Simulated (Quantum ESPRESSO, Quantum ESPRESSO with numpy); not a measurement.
**RbH: polar coupling, polarons and model mobilities**

Aim: how strongly do carriers in RbH couple to the lattice, and what mobility can be expected? The cell was relaxed beforehand at this level; its volume lies 12.0 % under that of the starting entry.

Method: DFT LDA, scalar-relativistic, plane waves, PseudoDojo norm-conserving pseudopotentials, in Quantum ESPRESSO 7.5.

The database entry behind the starting cell differs from later determinations by our own check (0.1 to 0.3 % short, probably kX units), so it need not match the best structure at ambient conditions.

### Step 1. The starting structure

The structure is cubic, space group Fm-3m (No. 225). The conventional cell has a = 5.786 Å, b = 5.786 Å, c = 5.786 Å, α = 90.00°, β = 90.00°, γ = 90.00°. Nearest to Rb lie 6 H at 2.89 Å. Nearest to H lie 6 Rb at 2.89 Å. Farther neighbours are not listed.

### Step 2. Ground state

The self-consistent density of the unstrained cell, on which its band runs build.

Input file scf.in:

```
&CONTROL
  calculation = 'scf'
  prefix      = 'x'
  outdir      = './tmp'
  pseudo_dir  = './pseudo'
  tprnfor     = .true.
  tstress     = .true.
/
&SYSTEM
  ibrav       = 0
  nat         = 2
  ntyp        = 2
  ecutwfc     = 74.0
  occupations = 'fixed'
  nbnd        = 7
/
&ELECTRONS
  conv_thr         = 1.0d-12
  mixing_beta      = 0.7
  electron_maxstep = 100
/
ATOMIC_SPECIES
 Rb     85.4678  Rb.upf
 H       1.0080  H.upf
CELL_PARAMETERS angstrom
     0.000000000    2.892979082    2.892979082
     2.892979082    0.000000000    2.892979082
     2.892979082    2.892979082    0.000000000
ATOMIC_POSITIONS crystal
 Rb     0.000000000   0.000000000   0.000000000
 H      0.500000000   0.500000000   0.500000000
K_POINTS automatic
 6 6 6 0 0 0
```

Started as:

```sh
OMP_NUM_THREADS=1 mpirun -n 4 pw.x -nk 4 -in scf.in > scf.out
```

The log of the run:

```text
Program PWSCF v.7.5

     This program is part of the open-source Quantum ESPRESSO suite
     for quantum simulation of materials; please cite
         "P. Giannozzi et al., J. Phys.:Condens. Matter 21 395502 (2009);
         "P. Giannozzi et al., J. Phys.:Condens. Matter 29 465901 (2017);
         "P. Giannozzi et al., J. Chem. Phys. 152 154105 (2020);
     in publications or presentations arising from this work. More details at

     Message from routine setup:
[...]
Total force =     0.000000     Total SCF correction =     0.000000

     Computing stress (Cartesian axis) and pressure

          total   stress  (Ry/bohr**3)                   (kbar)     P=       -0.03
  -0.00000019  -0.00000000  -0.00000000           -0.03       -0.00       -0.00
  -0.00000000  -0.00000019  -0.00000000           -0.00       -0.03       -0.00
  -0.00000000  -0.00000000  -0.00000019           -0.00       -0.00       -0.03

     Writing all to output data dir ./tmp/x.save/ :
     XML data file, charge density, pseudopotentials, collected wavefunctions

   JOB DONE.
[key lines of the parts left out:]
!    total energy              =     -55.39423360 Ry
convergence has been achieved in  10 iterations
```

The job ended after 3.1 s (4 MPI ranks of Arm Neoverse V1, shared host; peak memory 0.08 GiB).

Numbers from this step:

- free energy: -753.6769 eV
- energy per atom: -376.8385 eV
- volume per atom: 24.21 Å³
- pressure: -0.003000 GPa
- gap on the ground-state mesh: 2.426 eV

At this level the gap is 2.43 eV on the k-mesh of the self-consistent run, which can miss the band edges.

### Step 3. Effective masses

The curvature is taken from levels at small steps around each extremum, in 13 directions and at two step lengths.

Input file bands.in:

```
&CONTROL
  verbosity = 'high'
  calculation = 'bands'
  prefix      = 'x'
  outdir      = './tmp'
  pseudo_dir  = './pseudo'
/
&SYSTEM
  nbnd = 13
  ibrav       = 0
  nat         = 2
  ntyp        = 2
  ecutwfc     = 74.0
  occupations = 'fixed'
/
&ELECTRONS
  diago_full_acc = .true.
  diago_thr_init = 1.0d-9
  conv_thr         = 1.0d-12
  mixing_beta      = 0.7
  electron_maxstep = 100
/
ATOMIC_SPECIES
 Rb     85.4678  Rb.upf
 H       1.0080  H.upf
CELL_PARAMETERS angstrom
     0.000000000    2.892979082    2.892979082
     2.892979082    0.000000000    2.892979082
     2.892979082    2.892979082    0.000000000
ATOMIC_POSITIONS crystal
 Rb     0.000000000   0.000000000   0.000000000
 H      0.500000000   0.500000000   0.500000000
K_POINTS crystal
 106
   0.000000000  0.000000000 -0.500000000 1
   0.000000000  0.018417277 -0.481582723 1
   0.018417277  0.000000000 -0.481582723 1
   0.018417277  0.018417277 -0.500000000 1
   0.013022981  0.013022981 -0.473954037 1
  -0.013022981  0.013022981 -0.500000000 1
   0.013022981  0.026045963 -0.486977019 1
  -0.013022981  0.000000000 -0.486977019 1
      [... 98 more points cut here ...]
```

Started as:

```sh
OMP_NUM_THREADS=1 mpirun -n 4 pw.x -nk 4 -in bands.in > bands.out
```

The log of the run:

```text
[banner, memory and clock lines left out]
Program PWSCF v.7.5

     Atomic positions and unit cell read from directory:
     ./tmp/x.save/

     Message from routine setup:
     using ibrav=0 with symmetry is DISCOURAGED, use correct ibrav instead

     G-vector sticks info

     bravais-lattice index     =            0
     lattice parameter (alat)  =       7.7314  a.u.
     unit-cell volume          =     326.7853 (a.u.)^3
     number of atoms/cell      =            2
     number of atomic types    =            2
     number of electrons       =        10.00
[...]
k =-0.3536-0.3275 0.3536 (  3514 PWs)   bands (ev):

   -23.1235  -7.7451  -7.0716  -7.0697   2.9480   5.3966   8.9784   8.9941
    11.1295  13.2524  13.2978  14.2157  16.3369

          k =-0.3536-0.3536 0.3796 (  3514 PWs)   bands (ev):

   -23.1235  -7.7451  -7.0716  -7.0697   2.9480   5.3966   8.9784   8.9941
    11.1295  13.2524  13.2978  14.2157  16.3369

     [... levels at further points cut ...]
          k =-0.3235-0.3836 0.3235 (  3518 PWs)   bands (ev):

   -23.1231  -7.7408  -7.0779  -7.0726   2.9333   5.4295   8.9274   9.0200
    11.1864  13.2436  13.2934  14.1472  16.3199

     XML data file, pseudopotentials, collected wavefunctions
```

It took 18 s on 4 MPI ranks; peak memory 0.08 GiB.

Numbers from this step:

| Item | Value |
| --- | --- |
| gap | 2.426 eV |
| least direct gap at the extrema | 2.426 eV |

Principal masses from central differences at 0.008 and 0.03 1/Å; none where several bands meet, where no mass tensor could be fitted or where the gap at the point is too small for a parabola; 0.04 and 0.08 1/Å away from Γ, extrapolated to zero step, since the plane-wave count jumps with k. Band extrema:

```
      band  point  k1  k2    k3  valleys in the zone  degeneracy  E - E_VBM (eV)  direct gap there (eV)  m1 (m_e)  m2 (m_e)  m3 (m_e)  DOS mass of one valley (m_e)  conductivity mass (m_e)  non-parabolicity (1/eV)
conduction      L   0   0  -0.5                    4           1           2.426                  2.426     0.286     0.573     0.573                         0.454                    0.429                        -
   valence      L   0   0  -0.5                    4           1               0                  2.426     0.352      1.35      1.35                         0.863                    0.695                        -
```

The refined gap is 2.426 eV, within a few meV of the value on the ground-state mesh.

### Step 4. Deformation potentials

Levels of different cells share no zero. Differences between bands need none; single edges are taken against the potential at the nuclei and a deep semicore band.

This step: DFT LDA, scalar-relativistic, plane waves, PseudoDojo norm-conserving pseudopotentials (Quantum ESPRESSO with numpy post-processing).

Numbers from this step:

```yaml
bulk_modulus: 14.8 GPa
conduction_volume_potential: 0.912 eV, from the deepest semicore band
valence_volume_potential: -0.226 eV, from the deepest semicore band
c11: 35.4 GPa
c12: 4.5 GPa
c44: 7.6 GPa
u_of_the_l_valleys: -2.131 eV, Herring-Vogt Xi_u of that conduction valley
effective_acoustic_potentials: 1.7 eV, electrons, as the scattering model takes them: the volume part, with a shear part where a uniaxial potential or b and d were obtained; below cubic symmetry the r.m.s. over the strain directions that were run, each counted once
volume_deformation_potential_of_the_gap: 1.138 eV, dE_gap/dlnV
pressure_coefficient_of_the_gap: -76.8 meV/GPa
```

Central differences at +-0.01; hydro per unit volume strain; trig: xy = yz = xz; mean over a degenerate set; potential at the nuclei: smooth potential under a Gaussian of 0.2 Å, mean over atoms; neither reference gives absolute potentials. Deformation, by row:

```
strain        band  point  kx (Å⁻¹)  ky (Å⁻¹)  kz (Å⁻¹)  dE/d(strain), from the electrostatic potential at the nuclei (eV)  the same from the deepest semicore band (eV)  lowest branch less the mean (eV)  highest branch less the mean (eV)
 hydro  conduction      L    -0.543     0.543    -0.543                                                              1.075                                         0.912                                 -                                  -
 hydro     valence      L    -0.543     0.543    -0.543                                                             -0.063                                        -0.226                                 -                                  -
    zz  conduction      L    -0.543     0.543    -0.543                                                              1.076                                         0.913                                 -                                  -
    zz     valence      L    -0.543     0.543    -0.543                                                             -0.063                                        -0.226                                 -                                  -
  trig  conduction      L    -0.543     0.543    -0.543                                                               1.42                                         1.426                                 -                                  -
  trig  conduction      L    -0.543    -0.543    -0.543                                                             -4.263                                        -4.256                                 -                                  -
  trig     valence      L    -0.543     0.543    -0.543                                                              1.583                                          1.59                                 -                                  -
  trig     valence      L    -0.543    -0.543    -0.543                                                             -4.728                                        -4.722                                 -                                  -
```

One per cent more volume, by uniform scaling, moves the gap of 2.43 eV by +11 meV.

### Step 5. Linear response at Γ

The response to fields and displacements at Γ gives ε∞, the Born charges and the optical modes.

This step: DFT LDA, scalar-relativistic, plane waves, PseudoDojo norm-conserving pseudopotentials (Quantum ESPRESSO 7.5).

Input file ph.in:

```
phonons
&INPUTPH
  prefix = 'x'
  outdir = './tmp'
  fildyn = 'g.dyn'
  tr2_ph = 1.0d-16
  epsil  = .true.
/
0.000000000 0.000000000 0.000000000
```

scf.in is that of step 2.

Started as:

```sh
OMP_NUM_THREADS=1 mpirun -n 4 ph.x -nk 4 -in ph.in > ph.out
```

The log of the run:

```text
[banner, memory and clock lines left out]
Program PHONON v.7.5

     ./tmp/x.save/

     IMPORTANT: XC functional enforced from input :
     Exchange-correlation= PW
                           (   1   4   0   0   0   0   0)
     Any further DFT definition will be discarded
     Please, verify this is what you really want

     G-vector sticks info

     Reading collected, re-writing distributed wavefunctions in ./tmp/

     Number and degeneracy of irreps per q-point
       N         xq(1)         xq(2)         xq(3)   N irreps
[...]
freq (    1) =      -0.100515 [THz] =      -3.352825 [cm-1]
     freq (    2) =      -0.100515 [THz] =      -3.352825 [cm-1]
     freq (    3) =      -0.100515 [THz] =      -3.352825 [cm-1]
     freq (    4) =      14.464931 [THz] =     482.498156 [cm-1]
     freq (    5) =      14.464931 [THz] =     482.498156 [cm-1]
     freq (    6) =      14.464931 [THz] =     482.498156 [cm-1]
 **************************************************************************

     Mode symmetry, O_h (m-3m)  point group:

     freq (   1-   3) =         -3.4  [cm-1]   --> T_1u G_15  G_4- I
     freq (   4-   6) =        482.5  [cm-1]   --> T_1u G_15  G_4- I
```

It took 34 s on 4 MPI ranks; peak memory 0.32 GiB.

This step gave:

| Property | Result |
| --- | --- |
| Γ frequencies | -3.35, -3.35, -3.35, 482.5, 482.5, 482.5 cm⁻¹ (negative: imaginary), no sum rule, no LO-TO term |
| Γ symmetry | T_1u G_15 G_4- I, T_1u G_15 G_4- I, T_1u G_15 G_4- I, T_1u G_15 G_4- I, T_1u G_15 G_4- I, T_1u G_15 G_4- I |

ε∞:

```
3.16 0.00 0.00
0.00 3.16 0.00
0.00 0.00 3.16
```

Born charge (rows field, columns displacement), before the sum rule (e), principal values of the symmetric part by kind of site:

```
atom  atoms with these values    low  middle   high   mean
 Rb1                        1   1.03    1.03   1.03   1.03
  H2                        1  -1.03   -1.03  -1.03  -1.03
```

In full for Rb1:

```
1.03 0.00 0.00
0.00 1.03 0.00
0.00 0.00 1.03
```

Normalised displacements of the dynamical-matrix file; no sum rule. Modes at Γ, with each element's share of the kinetic energy:

```
mode  frequency (cm⁻¹)          symmetry  Rb %  H %
   1              -3.4  T_1u G_15 G_4- I    99    1
   2              -3.4  T_1u G_15 G_4- I    99    1
   3              -3.4  T_1u G_15 G_4- I    99    1
   4             482.5  T_1u G_15 G_4- I     1   99
   5             482.5  T_1u G_15 G_4- I     1   99
   6             482.5  T_1u G_15 G_4- I     1   99
```

Displacements in mode 5 (482.5 cm⁻¹), the largest set to 1:
```
Rb1  0.00  0.01  0.01
H2   0.10 -0.82 -1.00
```

The ε∞ is isotropic, 3.16. Mean Born charge (rows field, columns displacement), before the sum rule: Rb1 1.03, H2 -1.03 e.

### Step 6. dynmat.x

The dynamical matrix is diagonalised with the sum rule, and the modes' dipoles give the ionic part of the static constant.

Input file dynmat.in:

```
&INPUT
  fildyn = 'g.dyn'
  asr    = 'simple'
  fileig = 'dynmat.eig'
  lperm  = .true.
/
```

Started as:

```sh
dynmat.x -in dynmat.in > dynmat.out
```

The log of the run:

```text
[banner, memory and clock lines left out]
Program DYNMAT v.7.5

     Reading Dynamical Matrix from file g.dyn
     ...Force constants read
     ...epsilon and Z* read
     A direction for q was not specified:TO-LO splitting will be absent

     Polarizability (A^3 units)
     multiply by 0.581779 for Clausius-Mossotti correction
         8.310453    0.000000    0.000000
         0.000000    8.310453    0.000000
         0.000000    0.000000    8.310453

     IR activities are in (D/A)^2/amu units

# mode   [cm-1]    [THz]      IR
    1     -0.00   -0.0000    0.0000
    2     -0.00   -0.0000    0.0000
    3     -0.00   -0.0000    0.0000
    4    482.74   14.4721   24.7359
    5    482.74   14.4721   24.7359
    6    482.74   14.4721   24.7359

Electronic dielectric permittivity tensor (relative, adimensional)
[...]
... with zone-center polar mode contributions
[...]
0.000000    7.831688    0.000000
         0.000000    0.000000    7.831688
```

Elapsed: 0.47 s, on 1 thread; peak memory 0.32 GiB.

Numbers from this step:

```yaml
frequencies: 0, 0, 0, 482.7, 482.7, 482.7 cm⁻¹
```

Unit eigenvectors of the mass-weighted matrix after the sum rule; no LO-TO term. Modes at Γ, with each element's share of the kinetic energy:

```
mode  frequency (cm⁻¹)          symmetry  Rb %  H %
   1               0.0  T_1u G_15 G_4- I    99    1
   2               0.0  T_1u G_15 G_4- I    99    1
   3               0.0  T_1u G_15 G_4- I    99    1
   4             482.7  T_1u G_15 G_4- I     1   99
   5             482.7  T_1u G_15 G_4- I     1   99
   6             482.7  T_1u G_15 G_4- I     1   99
```

Each mode apart, no LO-TO term. Infrared lines, with heights relative to the strongest:

```
position (cm⁻¹)  lines merged             label  IR intensity, relative
            483             3  T_1u G_15 G_4- I                     100
```

ε₀ (ions relaxed, fixed cell):

```
7.83 0.00 0.00
0.00 7.83 0.00
0.00 0.00 7.83
```

The highest mode in this list at Γ, 482.7 cm⁻¹, is mostly motion of H (99 % of the kinetic energy). The infrared spectrum is led by the line at 483 cm⁻¹ (T_1u G_15 G_4- I).

### Step 7. Zone-centre modes with the field of longitudinal waves

Input file dynmat.in:

```
&INPUT
  fildyn = 'g.dyn'
  asr    = 'simple'
  fileig = 'dynmat.eig'
  q(1)   = 1.0
  q(2)   = 0.0
  q(3)   = 0.0
/
```

Started as:

```sh
dynmat.x -in dynmat.in > dynmat.out
```

The log of the run:

```text
[banner, memory and clock lines left out]
Program DYNMAT v.7.5

     Reading Dynamical Matrix from file g.dyn
     ...Force constants read
     ...epsilon and Z* read

     Polarizability (A^3 units)
     multiply by 0.581779 for Clausius-Mossotti correction
         8.310453    0.000000    0.000000
         0.000000    8.310453    0.000000
         0.000000    0.000000    8.310453

     IR activities are in (D/A)^2/amu units

# mode   [cm-1]    [THz]      IR
    1     -0.00   -0.0000    0.0000
    2     -0.00   -0.0000    0.0000
    3     -0.00   -0.0000    0.0000
    4    482.74   14.4721   24.7359
    5    482.74   14.4721   24.7359
    6    760.38   22.7956   24.7359
```

The job ended after 0.46 s (1 thread; peak memory 0.32 GiB).

This step gave:

```
frequencies : 0, 0, 0, 482.7, 482.7, 760.4 cm⁻¹
```

(Part 1 of 2 ends here.)

[Launcher and loader lines and one remark on files are left out of these logs.]

[Logs are printed without paths, hosts, clocks, repeated set-up lines and the standing remarks that a program may print on its own settings, such as how far it seeks lower states.]

[Hosts, paths, dates, database ids (printed as entryN), source tags and the programs' standing remarks are cut or masked in the printed files.]
